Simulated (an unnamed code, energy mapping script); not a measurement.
# CrB2: energy mapping under PBE

Aim: the exchange couplings of CrB2 from the energies of a few collinear orders, and the ordering temperature that they give.

Main program and level: unnamed code; PBE; plane waves, collinear spin, no spin–orbit coupling.

**What experiment says.**

“Low-temperature properties of single-crystal CrB2” (2014, arxiv:1412.1629) reports for CrB2, hexagonal C32 (AlB2-type), by specific heat (float-zoned single crystal, 99% 11B enriched): ordering temperature (Neel temperature, entropy-conserving construction) 88.5 K [from entropy-conserving construction; transition width roughly ±1.5 K].

Report form: the programs' logs are mostly left out.

In doubt: warnings of the run leave room for a lower electronic state (steps 7, 10), so energies may not be the lowest and differences between runs may mislead.

## 1. Starting point

Symmetry: P6/mmm, No. 191, hexagonal system. Conventional cell: a = 2.970 Å, b = 2.970 Å, c = 3.070 Å, α = 90.00°, β = 90.00°, γ = 120.00°. Nearest to Cr lie 12 B at 2.30 Å. B has 3 B at 1.71 Å and 6 Cr at 2.30 Å nearest. Farther neighbours are not listed.

A plain semilocal functional is the cheapest rung. It tends to spread open shells too far.

## 2. Which atoms carry moments

One run in the crystal's own cell, under PBE with U = 3.15 eV on Cr d, ortho-atomic projectors, shows which elements keep a moment. Transition or f elements with 0.3 μB or more enter the spin model; moments induced on other atoms do not.

Contents of input.yaml:

```yaml
crystal:
  lattice:
    - [2.97, 0.0, 0.0]
    - [-1.485, 2.572095449, 0.0]
    - [0.0, 0.0, 3.07]
  atoms:
    - { symbol: Cr, position: [0.0, 0.0, 0.0], spin: 2.5 }
    - { symbol: B, position: [0.333333333, 0.666666667, 0.5] }
    - { symbol: B, position: [0.666666667, 0.333333333, 0.5] }
magnetization:
  spin_polarized: true
kpoints:
  mp_grid: { grid: [15, 15, 13] }
hamiltonian:
  xc: pbe
  hubbard:
    sites: [{ species: Cr, l: d, u_eff: 3.15 }]
    projectors: ortho-atomic
scf:
  occupations: { method: fermi_dirac, width: 0.1 }
output:
  eigenvalues: true
```

Command:

```
dft run input.yaml --threads 4 --pin off --max-ram 8192MiB --backend cpu --events-out ev --progress --plain --runs-dir out
```

Wall time 6.2 s (4 threads of Arm Neoverse N1, shared host); peak memory 0.42 GiB.

Spin moment in the sphere by atom:

| atom | spin moment in the sphere (μB) |
| --- | --- |
| Cr1 | 2.41 |
| B2 | -0.07 |
| B3 | -0.07 |

The run ends ferromagnetic; Cr carries the moments.

## 3. Run 1 (parallel; cell A, 6 atoms)

The parallel order is the zero of energy for this cell and mesh.

Contents of input.yaml:

```yaml
crystal:
  lattice:
    - [2.97, 0.0, 0.0]
    - [1.485, -2.572095449, -3.07]
    - [1.485, 2.572095449, -3.07]
  atoms:
    - { symbol: Cr, position: [0.0, 0.0, 0.0], spin: 2.5 }
    - { symbol: Cr, position: [0.5, 0.5, 0.5], spin: 2.5 }
    - { symbol: B, position: [0.25, 0.416666667, 0.083333334] }
    - { symbol: B, position: [0.75, 0.916666666, 0.583333333] }
    - { symbol: B, position: [0.75, 0.583333334, 0.916666666] }
    - { symbol: B, position: [0.25, 0.083333334, 0.416666666] }
magnetization:
  spin_polarized: true
kpoints:
  mp_grid: { grid: [14, 14, 14] }
hamiltonian:
  xc: pbe
scf:
  occupations: { method: fermi_dirac, width: 0.1 }
output:
  eigenvalues: true
  write_density: true
  write_potential: true
  elf: true
  volumetric_format: npy
```

Run time: 55 s. Hardware: 4 threads; peak memory 1 GiB; 3.5 min of CPU time.

Spin moment in the sphere by atom:

```
atom  spin moment in the sphere (μB)
 Cr1                            1.15
 Cr2                            1.15
  B3                           -0.01
  B4                           -0.01
  B5                           -0.01
  B6                           -0.01
```

The run ends ferromagnetic.

Spin density in the bc plane at fractional x = 0.250, with atoms of B within 0.2 Å of it.

Ten even steps from '_' (-0.01 e/Å³) to '@' (0.25 e/Å³), each cell a mean:
```
%%++..______________..::++##
====..______________..::++++
......________________..::::
..________......::..____....
__________::----==--..______
__________::**##**==::______
__________..++@@##--..______
____________::++**--..______
______________..::::..______
____________________________
____________________________
______________________......
::..__________________..==++
##::________________....==%%
```
Columns run along b (4.3 Å), rows up along c (4.3 Å). Atoms in or near the plane, at fractional coordinates: B at (0.42, 0.08), B at (0.08, 0.42).

ELF in the bc plane at fractional x = 0.250, with atoms of B within 0.2 Å of it. It is the smooth field of the valence electrons, not physical close to the nuclei.

Ten even steps from '_' (0.01) to '@' (0.82), each cell a mean:
```
==::..==**********++::..--++
--::..--++####**++--::..::--
......::--======--::........
--------::::............::::
****++==::..::::::....::--++
**####++::..--++==::..--++**
----++**==::--++++::..==****
..__..****--..----::..==##**
::__::##%%**--::....::==##**
**==**@@@@%%**==::::::--++**
**##@@@@@@##****++==--::--==
--++%%@@**::..++##++--......
::::++##==____--##**--..::::
--::--****::..--****--..--==
```
Columns run along b (4.3 Å), rows up along c (4.3 Å). Atoms in or near the plane, at fractional coordinates: B at (0.42, 0.08), B at (0.08, 0.42).

## 4. Order 2: compensated +−, cell A of 6 atoms

This order reverses 4 of the 6 neighbours at 2.97 Å, 2 of the 2 neighbours at 3.07 Å and 4 of the 12 neighbours at 4.27 Å, counted for an average magnetic atom.

input.yaml: that of step 3 with these lines changed.

```diff
@@ -7,3 +7,3 @@
     - { symbol: Cr, position: [0.0, 0.0, 0.0], spin: 2.5 }
-    - { symbol: Cr, position: [0.5, 0.5, 0.5], spin: 2.5 }
+    - { symbol: Cr, position: [0.5, 0.5, 0.5], spin: -2.5 }
     - { symbol: B, position: [0.25, 0.416666667, 0.083333334] }
```

Wall time 67 s (4 threads); peak memory 1.1 GiB; 4.4 min of CPU time.

Spin moment in the sphere by atom:

| atom | spin moment in the sphere (μB) |
| --- | --- |
| Cr1 | 1.27 |
| Cr2 | -1.27 |
| B3 | 0.00 |
| B4 | 0.00 |
| B5 | 0.00 |
| B6 | 0.00 |

The run ends antiferromagnetic, 7.63 meV a magnetic atom above the parallel order of its cell (energies taken at zero occupation width, not the printed F).

Spin density in the bc plane at fractional x = 0.250, with atoms of B within 0.2 Å of it.

Values in e/Å³, 14 rows by 14 columns, each cell a mean:
```
 0.28  0.15  0.04  0.01  0.00  0.01  0.01  0.01  0.00  0.00  0.02  0.07  0.15  0.24
 0.14  0.11  0.05  0.02  0.00  0.00  0.00  0.00  0.00  0.00  0.02  0.07  0.14  0.15
 0.04  0.05  0.03  0.01  0.00 -0.01 -0.01 -0.01 -0.01 -0.01  0.01  0.04  0.07  0.07
 0.01  0.02  0.02  0.00 -0.02 -0.03 -0.03 -0.04 -0.05 -0.04 -0.02  0.01  0.02  0.02
 0.00  0.00  0.00  0.00 -0.02 -0.06 -0.09 -0.09 -0.12 -0.10 -0.04 -0.01  0.00  0.00
-0.01 -0.01  0.00  0.00 -0.02 -0.08 -0.19 -0.24 -0.20 -0.12 -0.05 -0.01  0.00  0.00
-0.01 -0.01  0.00  0.00 -0.01 -0.05 -0.17 -0.33 -0.24 -0.09 -0.04 -0.01  0.00  0.01
 0.01  0.00  0.02  0.02  0.01 -0.01 -0.06 -0.17 -0.19 -0.09 -0.03 -0.01  0.00  0.01
 0.00 -0.01  0.01  0.03  0.03  0.01 -0.01 -0.05 -0.08 -0.06 -0.03 -0.01  0.00  0.01
-0.01 -0.03 -0.02  0.01  0.03  0.03  0.01 -0.01 -0.02 -0.02 -0.02  0.00  0.00  0.00
 0.00 -0.02 -0.03 -0.02  0.01  0.03  0.02  0.00  0.00  0.00  0.00  0.01  0.02  0.01
 0.02  0.00 -0.02 -0.03 -0.02  0.01  0.02  0.00  0.00  0.00  0.02  0.03  0.05  0.04
 0.09  0.03  0.00 -0.02 -0.03 -0.01  0.00 -0.01 -0.01  0.00  0.02  0.05  0.11  0.15
 0.23  0.09  0.02  0.00 -0.01  0.00  0.01 -0.01 -0.01  0.00  0.01  0.04  0.14  0.28
```
Columns run along b (4.3 Å), rows up along c (4.3 Å). Atoms in or near the plane, at fractional coordinates: B at (0.42, 0.08), B at (0.08, 0.42).

ELF in the bc plane at fractional x = 0.250, with atoms of B within 0.2 Å of it. It is the smooth field of the valence electrons, not physical close to the nuclei.

Ten even steps from '0' (0.01) to '9' (0.83), each cell a mean:
```
42146666652135
32135776542123
11123444321111
33332221111122
66542122211245
67752135421356
33564235521466
10166323322476
20278632112476
54699864222356
67999766543234
35896215753111
22574003763122
32365213663134
```
Columns run along b (4.3 Å), rows up along c (4.3 Å). Atoms in or near the plane, at fractional coordinates: B at (0.42, 0.08), B at (0.08, 0.42).

## 5. Parallel start in cell B (6 atoms)

The parallel order again, as the reference for this cell.

This run holds the same structure in another cell (b 4.272 → 2.970 Å, c 4.272 → 6.140 Å, α 74.0 → 90.0°, β 69.7 → 90.0°, γ 69.7 → 120.0°).

Contents of input.yaml:

```yaml
crystal:
  lattice:
    - [2.97, 0.0, 0.0]
    - [-1.485, 2.572095449, 0.0]
    - [0.0, 0.0, 6.14]
  atoms:
    - { symbol: Cr, position: [0.0, 0.0, 0.0], spin: 2.5 }
    - { symbol: Cr, position: [0.0, 0.0, 0.5], spin: 2.5 }
    - { symbol: B, position: [0.333333333, 0.666666667, 0.25] }
    - { symbol: B, position: [0.333333333, 0.666666667, 0.75] }
    - { symbol: B, position: [0.666666667, 0.333333333, 0.25] }
    - { symbol: B, position: [0.666666667, 0.333333333, 0.75] }
magnetization:
  spin_polarized: true
kpoints:
  mp_grid: { grid: [15, 15, 7] }
hamiltonian:
  xc: pbe
scf:
  occupations: { method: fermi_dirac, width: 0.1 }
output:
  eigenvalues: true
```

The job ended after 15 s (4 threads; peak memory 0.52 GiB).

The run ends ferromagnetic. For each magnetic atom its energy differs from the parallel run of the first cell by -0.16 meV, an error that one common reference would have brought in.

## 6. Compensated +− start in cell B (6 atoms)

This order reverses 0 of the 6 neighbours at 2.97 Å, 2 of the 2 neighbours at 3.07 Å and 12 of the 12 neighbours at 4.27 Å, counted for an average magnetic atom.

input.yaml: that of step 5 with these lines changed.

```diff
@@ -7,3 +7,3 @@
     - { symbol: Cr, position: [0.0, 0.0, 0.0], spin: 2.5 }
-    - { symbol: Cr, position: [0.0, 0.0, 0.5], spin: 2.5 }
+    - { symbol: Cr, position: [0.0, 0.0, 0.5], spin: -2.5 }
     - { symbol: B, position: [0.333333333, 0.666666667, 0.25] }
```

Elapsed: 17 s, on 4 threads; peak memory 0.53 GiB; 63 s of CPU time.

The run ends antiferromagnetic, 27.60 meV a magnetic atom above the parallel order of its cell (energies taken at zero occupation width, not the printed F).

## 7. Run 5 (parallel; cell C, 6 atoms)

This run holds the same structure in another cell (b 2.970 → 3.070 Å, c 6.140 → 5.144 Å, γ 120.0 → 90.0°).

input.yaml, the sections that differ from step 6:

```yaml
crystal:
  lattice:
    - [-2.97, 0.0, 0.0]
    - [0.0, 0.0, -3.07]
    - [0.0, -5.144190898, 0.0]
  atoms:
    - { symbol: Cr, position: [0.5, 0.0, 0.5], spin: 2.5 }
    - { symbol: Cr, position: [0.0, 0.0, 0.0], spin: 2.5 }
    - { symbol: B, position: [0.500000001, 0.5, 0.166666666] }
    - { symbol: B, position: [0.0, 0.5, 0.666666666] }
    - { symbol: B, position: [0.0, 0.5, 0.333333334] }
    - { symbol: B, position: [0.499999999, 0.5, 0.833333334] }
kpoints:
  mp_grid: { grid: [13, 13, 8] }
# magnetization, hamiltonian, scf, output: as in step 6
```

Wall time 32 s (4 threads); peak memory 0.73 GiB.

The run ends ferromagnetic. For each magnetic atom its energy differs from the parallel run of the first cell by -0.29 meV, an error that one common reference would have brought in.

## 8. Order 6: compensated +−, cell C of 6 atoms

This order reverses 4 of the 6 neighbours at 2.97 Å, 0 of the 2 neighbours at 3.07 Å and 8 of the 12 neighbours at 4.27 Å, counted for an average magnetic atom.

input.yaml: that of step 7 with these lines changed.

```diff
@@ -7,3 +7,3 @@
     - { symbol: Cr, position: [0.5, 0.0, 0.5], spin: 2.5 }
-    - { symbol: Cr, position: [0.0, 0.0, 0.0], spin: 2.5 }
+    - { symbol: Cr, position: [0.0, 0.0, 0.0], spin: -2.5 }
     - { symbol: B, position: [0.500000001, 0.5, 0.166666666] }
```

It took 18 s on 4 threads; peak memory 0.71 GiB; 69 s of CPU time.

The run ends antiferromagnetic, 45.66 meV a magnetic atom below the parallel order of its cell (energies taken at zero occupation width, not the printed F).

## 9. Order 7: parallel, cell D of 9 atoms

Contents of input.yaml:

```yaml
crystal:
  lattice:
    - [1.485, -2.572095449, -3.07]
    - [-2.97, 0.0, -3.07]
    - [1.485, 2.572095449, -3.07]
  atoms:
    - { symbol: Cr, position: [0.666666667, 0.666666667, 0.666666667], spin: 2.5 }
    - { symbol: Cr, position: [0.333333333, 0.333333333, 0.333333333], spin: 2.5 }
    - { symbol: Cr, position: [0.0, 0.0, 0.0], spin: 2.5 }
    - { symbol: B, position: [0.166666666, 0.5, 0.833333333] }
    - { symbol: B, position: [0.833333333, 0.166666667, 0.5] }
    - { symbol: B, position: [0.5, 0.833333334, 0.166666667] }
    - { symbol: B, position: [0.5, 0.166666666, 0.833333333] }
    - { symbol: B, position: [0.166666667, 0.833333333, 0.5] }
    - { symbol: B, position: [0.833333334, 0.5, 0.166666667] }
magnetization:
  spin_polarized: true
kpoints:
  mp_grid: { grid: [10, 10, 10] }
hamiltonian:
  xc: pbe
scf:
  occupations: { method: fermi_dirac, width: 0.1 }
output:
  eigenvalues: true
```

Elapsed: 40 s, on 4 threads; peak memory 0.78 GiB.

The run ends ferromagnetic. For each magnetic atom its energy differs from the parallel run of the first cell by -0.19 meV, an error that one common reference would have brought in.

## 10. Order 8: uncompensated ++−, cell D of 9 atoms

This order reverses 4 of the 6 neighbours at 2.97 Å, 1.33 of the 2 neighbours at 3.07 Å and 4 of the 12 neighbours at 4.27 Å, counted for an average magnetic atom.

input.yaml: that of step 9 with these lines changed.

```diff
@@ -8,3 +8,3 @@
     - { symbol: Cr, position: [0.333333333, 0.333333333, 0.333333333], spin: 2.5 }
-    - { symbol: Cr, position: [0.0, 0.0, 0.0], spin: 2.5 }
+    - { symbol: Cr, position: [0.0, 0.0, 0.0], spin: -2.5 }
     - { symbol: B, position: [0.166666666, 0.5, 0.833333333] }
```

It took 3.5 min on 4 threads; peak memory 2.1 GiB; 14 min of CPU time.

The run ends ferrimagnetic, 17.30 meV a magnetic atom above the parallel order of its cell (energies taken at zero occupation width, not the printed F).

(Continued in part 2 of 2.)

[Logs and program files are shortened in this print: banners, set-up blocks, solver, clock and traceback lines can be left out without a mark of their own.]

[Logs are printed without paths, hosts, clocks, repeated set-up lines and the standing remarks that a program may print on its own settings, such as how far it seeks lower states.]

[Hosts, paths, dates, database ids (printed as entryN), source tags and the programs' standing remarks are cut or masked in the printed files.]

[Where a cell is said to come from a database of computed structures, the database is the Materials Project.]
